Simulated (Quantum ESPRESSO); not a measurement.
# MoP (P-6m2): functionals and potentials for phonons

Wanted: the same phonon run on MoP (P-6m2) at several levels.

Main program and level: Quantum ESPRESSO 7.5; DFT LDA, scalar-relativistic, plane waves, PseudoDojo norm-conserving pseudopotentials.

### Step 1. Set-up

Symmetry: P-6m2, No. 187, hexagonal system. The conventional cell has a = 3.223 Å, b = 3.223 Å, c = 3.191 Å, α = 90.00°, β = 90.00°, γ = 120.00°. Nearest to Mo lie 6 P at 2.45 Å. Nearest to P lie 6 Mo at 2.45 Å. Farther neighbours are not listed.

Coordinates:

```cif
data_structure
_symmetry_space_group_name_H-M 'P 1'
_symmetry_Int_Tables_number 1
_cell_length_a 3.2230
_cell_length_b 3.2230
_cell_length_c 3.1910
_cell_angle_alpha 90.000
_cell_angle_beta 90.000
_cell_angle_gamma 120.000
_cell_volume 28.71
loop_
_atom_site_label
_atom_site_type_symbol
_atom_site_fract_x
_atom_site_fract_y
_atom_site_fract_z
_atom_site_occupancy
Mo1 Mo 0.00000 0.00000 0.00000 1
P2 P 0.33333 0.66667 0.50000 1
```

### Step 2. A probe with smearing

A cheap run with smearing and empty bands tells whether the crystal has a gap, which decides between fixed occupations and smearing later on.

probe.in reads:

```
&CONTROL
  calculation = 'scf'
  prefix      = 'x'
  outdir      = './tmp'
  pseudo_dir  = './pseudo'
  tprnfor     = .true.
  tstress     = .true.
  verbosity   = 'high'
/
&SYSTEM
  ibrav       = 4
  celldm(1)   = 6.0905873
  celldm(3)   = 0.99007136
  nat         = 2
  ntyp        = 2
  ecutwfc     = 80.0
  occupations = 'smearing'
  smearing    = 'gaussian'
  degauss     = 0.01
/
&ELECTRONS
  conv_thr         = 1.0d-07
  mixing_beta      = 0.7
  electron_maxstep = 100
/
ATOMIC_SPECIES
 Mo     95.9500  Mo.upf
 P      30.9738  P.upf
ATOMIC_POSITIONS crystal
 Mo     0.000000000   0.000000000   0.000000000
 P      0.333333333   0.666666667   0.500000000
K_POINTS automatic
 6 6 6 0 0 0
```

The run is started by

```
> OMP_NUM_THREADS=1 mpirun -n 4 pw.x -nk 4 -in probe.in > probe.out
```

Output:

```text
[banners, grids, parts of the stress and lines that vanish by symmetry left out]
Program PWSCF v.7.5
     bravais-lattice index     =            4
     lattice parameter (alat)  =       6.0906  a.u.
[...]
kinetic-energy cutoff     =      80.0000  Ry
     charge density cutoff     =     320.0000  Ry
     scf convergence threshold =      1.0E-07
[...]
Exchange-correlation= SLA  PW   NOGX NOGC
                           (   1   4   0   0   0   0   0)
[...]
12 Sym. Ops. (no inversion) found
[...]
(     0          1          0      )
                  (     0          0          1      )
[...]
(  0.0000000  1.0000000  0.0000000 )
                  (  0.0000000  0.0000000  1.0000000 )
[...]
(     1          1          0      )
                  (     0          0         -1      )
[...]
(  0.0000000  0.0000000  1.0000000 )
[...]
(    -1          0          0      )
                  (     0          0          1      )
[...]
( -0.8660254 -0.5000000  0.0000000 )
                  (  0.0000000  0.0000000  1.0000000 )
[...]
number of k points=    28  Gaussian smearing, width (Ry)=  0.0100
[...]
End of self-consistent calculation
[...]
the Fermi energy is    17.2012 ev
!    total energy              =    -154.76223222 Ry
[...]
convergence has been achieved in   6 iterations
[...]
atom    1 type  1   force =     0.00000000    0.00000000    0.00000000
     atom    2 type  2   force =     0.00000000    0.00000000    0.00000000
[...]
Total force =     0.000000     Total SCF correction =     0.000000
[...]
total   stress  (Ry/bohr**3)                   (kbar)     P=      -70.48
[...]
XML data file, charge density, pseudopotentials, collected wavefunctions

   JOB DONE.
```

Wall time 5.3 s (4 MPI ranks of Intel Xeon at 2.70GHz, shared host); 20 s of CPU time.

This step gave:

```yaml
volume_per_atom: 14.35 Å³
pressure: -7.048 GPa
gap_on_the_k_mesh: 0 eV
```

No gap opens on this mesh, so smearing is kept; the start stands at -7.0 GPa.

### Step 3. Relaxation

The relaxation runs at a cutoff a fifth above that of the response, since stress converges more slowly with the basis than frequencies do. Forces and stress are brought to rest with tight thresholds.

relax.in reads:

```
&CONTROL
  calculation   = 'vc-relax'
  prefix        = 'x'
  outdir        = './tmp'
  pseudo_dir    = './pseudo'
  tprnfor       = .true.
  tstress       = .true.
  forc_conv_thr = 2.0d-05
  etot_conv_thr = 1.0d-07
  nstep         = 40
/
&SYSTEM
  ibrav       = 4
  celldm(1)   = 6.0905873
  celldm(3)   = 0.99007136
  nat         = 2
  ntyp        = 2
  ecutwfc     = 96
  occupations = 'smearing'
  smearing    = 'mv'
  degauss     = 0.02
/
&ELECTRONS
  conv_thr         = 1.0d-11
  mixing_beta      = 0.7
  electron_maxstep = 100
/
&IONS
/
&CELL
  press_conv_thr = 0.2
/
ATOMIC_SPECIES
 Mo     95.9500  Mo.upf
 P      30.9738  P.upf
ATOMIC_POSITIONS crystal
 Mo     0.000000000   0.000000000   0.000000000
 P      0.333333333   0.666666667   0.500000000
K_POINTS automatic
 15 15 12 0 0 0
```

The run is started by

```
> OMP_NUM_THREADS=1 mpirun -n 4 pw.x -nk 4 -in relax.in > relax.out
```

Output:

```text
[banners, grids, parts of the stress and lines that vanish by symmetry left out]
[banner, memory and clock lines left out]
Program PWSCF v.7.5

[...]
kinetic-energy cutoff     =      96.0000  Ry
     charge density cutoff     =     384.0000  Ry
     scf convergence threshold =      1.0E-11
[...]
energy convergence thresh.=      1.0E-07
     force convergence thresh. =      2.0E-05
     press convergence thresh. =      2.0E-01
     Exchange-correlation= SLA  PW   NOGX NOGC
                           (   1   4   0   0   0   0   0)
[...]
12 Sym. Ops. (no inversion) found
[...]
number of k points=   189  Marzari-Vanderbilt smearing, width (Ry)=  0.0200
[...]
End of self-consistent calculation
[...]
the Fermi energy is    17.1301 ev
!    total energy              =    -154.76267008 Ry
[...]
convergence has been achieved in  10 iterations
[...]
atom    1 type  1   force =     0.00000000    0.00000000    0.00000000
     atom    2 type  2   force =     0.00000000    0.00000000    0.00000000
     Total force =     0.000000     Total SCF correction =     0.000000
[...]
total   stress  (Ry/bohr**3)                   (kbar)     P=      -72.52
[...]
number of bfgs steps    =   0
[...]
CELL_PARAMETERS (alat=  6.09058730)
[...]
ATOMIC_POSITIONS (crystal)
Mo               0.0000000000        0.0000000000        0.0000000000
P                0.3333333330        0.6666666670        0.5000000000
[...]
New effective cutoffs (rho, wfc):  394.30   98.87
[...]
End of self-consistent calculation
[...]
the Fermi energy is    17.9093 ev
!    total energy              =    -154.76408464 Ry
[...]
convergence has been achieved in   7 iterations
[...]
atom    1 type  1   force =     0.00000000    0.00000000    0.00000000
     atom    2 type  2   force =    -0.00000000   -0.00000000    0.00000000
     Total force =     0.000000     Total SCF correction =     0.000000
[...]
total   stress  (Ry/bohr**3)                   (kbar)     P=       17.37
[...]
number of bfgs steps    =   1
[...]
CELL_PARAMETERS (alat=  6.09058730)
[...]
ATOMIC_POSITIONS (crystal)
Mo               0.0000000000        0.0000000000        0.0000000000
P                0.3333333330        0.6666666670        0.5000000000
[...]
New effective cutoffs (rho, wfc):  391.82   98.19
[...]
End of self-consistent calculation
[...]
the Fermi energy is    17.7624 ev
!    total energy              =    -154.76416737 Ry
[...]
convergence has been achieved in   7 iterations
[...]
atom    1 type  1   force =     0.00000000    0.00000000    0.00000000
     atom    2 type  2   force =     0.00000000    0.00000000    0.00000000
     Total force =     0.000000     Total SCF correction =     0.000000
[...]
total   stress  (Ry/bohr**3)                   (kbar)     P=       -1.13
[...]
number of bfgs steps    =   2
[...]
CELL_PARAMETERS (alat=  6.09058730)
[...]
ATOMIC_POSITIONS (crystal)
[...]
New effective cutoffs (rho, wfc):  391.75   98.16
[...]
End of self-consistent calculation
[...]
the Fermi energy is    17.7722 ev
!    total energy              =    -154.76416863 Ry
[...]
convergence has been achieved in   7 iterations
[...]
atom    1 type  1   force =    -0.00000000   -0.00000000   -0.00000000
     atom    2 type  2   force =     0.00000000    0.00000000    0.00000000
     Total force =     0.000000     Total SCF correction =     0.000000
[...]
total   stress  (Ry/bohr**3)                   (kbar)     P=       -0.26
[...]
number of bfgs steps    =   3
[...]
CELL_PARAMETERS (alat=  6.09058730)
[...]
ATOMIC_POSITIONS (crystal)
[...]
New effective cutoffs (rho, wfc):  391.72   98.10
[...]
End of self-consistent calculation
[...]
the Fermi energy is    17.7778 ev
!    total energy              =    -154.76416905 Ry
[...]
convergence has been achieved in   6 iterations
[...]
atom    1 type  1   force =     0.00000000    0.00000000    0.00000000
     atom    2 type  2   force =     0.00000000    0.00000000    0.00000000
     Total force =     0.000000     Total SCF correction =     0.000000
[...]
total   stress  (Ry/bohr**3)                   (kbar)     P=        0.06
[...]
number of bfgs steps    =   4
[...]
small trust_radius: resetting bfgs history
[...]
CELL_PARAMETERS (alat=  6.09058730)
[...]
ATOMIC_POSITIONS (crystal)
[...]
New effective cutoffs (rho, wfc):  391.72   98.10
[...]
End of self-consistent calculation
[...]
the Fermi energy is    17.7772 ev
!    total energy              =    -154.76416905 Ry
[...]
convergence has been achieved in   4 iterations
[...]
atom    1 type  1   force =     0.00000000    0.00000000    0.00000000
     atom    2 type  2   force =     0.00000000    0.00000000    0.00000000
     Total force =     0.000000     Total SCF correction =     0.000000
[...]
total   stress  (Ry/bohr**3)                   (kbar)     P=       -0.02
[...]
bfgs converged in   6 scf cycles and   5 bfgs steps
[...]
End of BFGS Geometry Optimization
     Final enthalpy           =    -154.7641690513 Ry
     File ./tmp/x.bfgs deleted, as requested
[...]
CELL_PARAMETERS (alat=  6.09058730)
[...]
ATOMIC_POSITIONS (crystal)
Mo              -0.0000000000       -0.0000000000       -0.0000000000
P                0.3333333330        0.6666666670        0.5000000000
[...]
Final scf calculation at the relaxed structure.
[...]
kinetic-energy cutoff     =      96.0000  Ry
     charge density cutoff     =     384.0000  Ry
     scf convergence threshold =      1.0E-13
[...]
press convergence thresh. =      2.0E-01
     Exchange-correlation= SLA  PW   NOGX NOGC
                           (   1   4   0   0   0   0   0)
[...]
12 Sym. Ops. (no inversion) found
[...]
number of k points=   189  Marzari-Vanderbilt smearing, width (Ry)=  0.0200
[...]
c_bands:  1 eigenvalues not converged
     c_bands:  1 eigenvalues not converged
     c_bands:  1 eigenvalues not converged
     c_bands:  1 eigenvalues not converged
[...]
c_bands:  1 eigenvalues not converged
     c_bands:  1 eigenvalues not converged
[...]
End of self-consistent calculation
[...]
the Fermi energy is    17.7772 ev
!    total energy              =    -154.76416297 Ry
[...]
convergence has been achieved in  12 iterations
[...]
atom    1 type  1   force =     0.00000000    0.00000000    0.00000000
     atom    2 type  2   force =     0.00000000    0.00000000    0.00000000
     Total force =     0.000000     Total SCF correction =     0.000000
[...]
total   stress  (Ry/bohr**3)                   (kbar)     P=       -0.03
[...]
XML data file, charge density, pseudopotentials, collected wavefunctions
```

It took 4.1 min on 4 MPI ranks.

Step by step:

| step | energy less that of the first step (eV) | largest force (eV/Å) | pressure (GPa) | volume (Å³) |
| --- | --- | --- | --- | --- |
| 1 | 0.0000 | 0.0000 | -7.25 | 28.71 |
| 2 | -0.0192 | 0.0000 | 1.74 | 27.66 |
| 3 | -0.0204 | 0.0000 | -0.11 | 27.85 |
| 4 | -0.0204 | 0.0000 | -0.03 | 27.84 |
| 5 | -0.0204 | 0.0000 | 0.01 | 27.83 |
| 6 | -0.0204 | 0.0000 | 0.00 | 27.83 |
| 7 | -0.0203 | 0.0000 | 0.00 | 27.83 |

```
conventional cell, symmetrised  before  after  change
                         a (Å)   3.223  3.191  -1.0 %
                         b (Å)   3.223  3.191  -1.0 %
                         c (Å)   3.191  3.157  -1.1 %
              volume (Å³/atom)   14.35  13.92  -3.0 %
```

Final coordinates:

```xyz
2
Lattice="3.1910 0.0000 0.0000 -1.5955 2.7635 0.0000 0.0000 0.0000 3.1566" Properties=species:S:1:pos:R:3 pbc="T T T"
Mo    0.0000    0.0000    0.0000
P     0.0000    1.8423    1.5783
```

The last row of the table of steps is pw.x's closing run on a basis chosen anew for the final cell, so its energy can jump.

Read from the output:

```
volume per atom : 13.92 Å³
pressure        : -0.002333 GPa
```

The volume changes by -3.0 % from the cell with which this run began.

### Step 4. Ground state

Perturbation theory inherits every error of the wavefunctions, so the threshold is set near the limit of the arithmetic. Smearing stays on, as the first look found no gap above 0.3 eV.

scf.in reads:

```
&CONTROL
  calculation = 'scf'
  prefix      = 'x'
  outdir      = './tmp'
  pseudo_dir  = './pseudo'
  tprnfor     = .true.
  tstress     = .true.
/
&SYSTEM
  ibrav       = 4
  celldm(1)   = 6.03004125
  celldm(3)   = 0.98922129
  nat         = 2
  ntyp        = 2
  ecutwfc     = 80.0
  occupations = 'smearing'
  smearing    = 'mv'
  degauss     = 0.02
/
&ELECTRONS
  conv_thr         = 1.0d-12
  mixing_beta      = 0.7
  electron_maxstep = 100
/
ATOMIC_SPECIES
 Mo     95.9500  Mo.upf
 P      30.9738  P.upf
ATOMIC_POSITIONS crystal
 Mo     0.000000000   0.000000000   0.000000000
 P      0.333333333   0.666666667   0.500000000
K_POINTS automatic
 15 15 12 0 0 0
```

The run is started by

```
> OMP_NUM_THREADS=1 mpirun -n 4 pw.x -nk 4 -in scf.in > scf.out
```

Output:

```text
[banners, grids, parts of the stress and lines that vanish by symmetry left out]
[banner, memory and clock lines left out]
Program PWSCF v.7.5

[...]
kinetic-energy cutoff     =      80.0000  Ry
     charge density cutoff     =     320.0000  Ry
     scf convergence threshold =      1.0E-12
[...]
Exchange-correlation= SLA  PW   NOGX NOGC
                           (   1   4   0   0   0   0   0)
[...]
12 Sym. Ops. (no inversion) found
[...]
number of k points=   189  Marzari-Vanderbilt smearing, width (Ry)=  0.0200
[...]
End of self-consistent calculation
[...]
the Fermi energy is    17.7772 ev
!    total energy              =    -154.76411879 Ry
[...]
convergence has been achieved in  11 iterations
[...]
atom    1 type  1   force =     0.00000000    0.00000000    0.00000000
     atom    2 type  2   force =    -0.00000000   -0.00000000    0.00000000
     Total force =     0.000000     Total SCF correction =     0.000000
[...]
total   stress  (Ry/bohr**3)                   (kbar)     P=       -0.10
[...]
XML data file, charge density, pseudopotentials, collected wavefunctions
```

Elapsed: 24 s, on 4 MPI ranks; 94 s of CPU time.

Numbers from this step:

| Item | Value |
| --- | --- |
| pressure | -0.01 GPa |

The cell stands at -0.01 GPa, close enough for phonons.

(Continued in part 2 of 4.)

[Host names and launcher messages were left out of these logs when they were recorded.]

[Logs are printed without paths, hosts, clocks, repeated set-up lines and the standing remarks that a program may print on its own settings, such as how far it seeks lower states.]

[Hosts, paths, dates, database ids (printed as entryN), source tags and the programs' standing remarks are cut or masked in the printed files.]
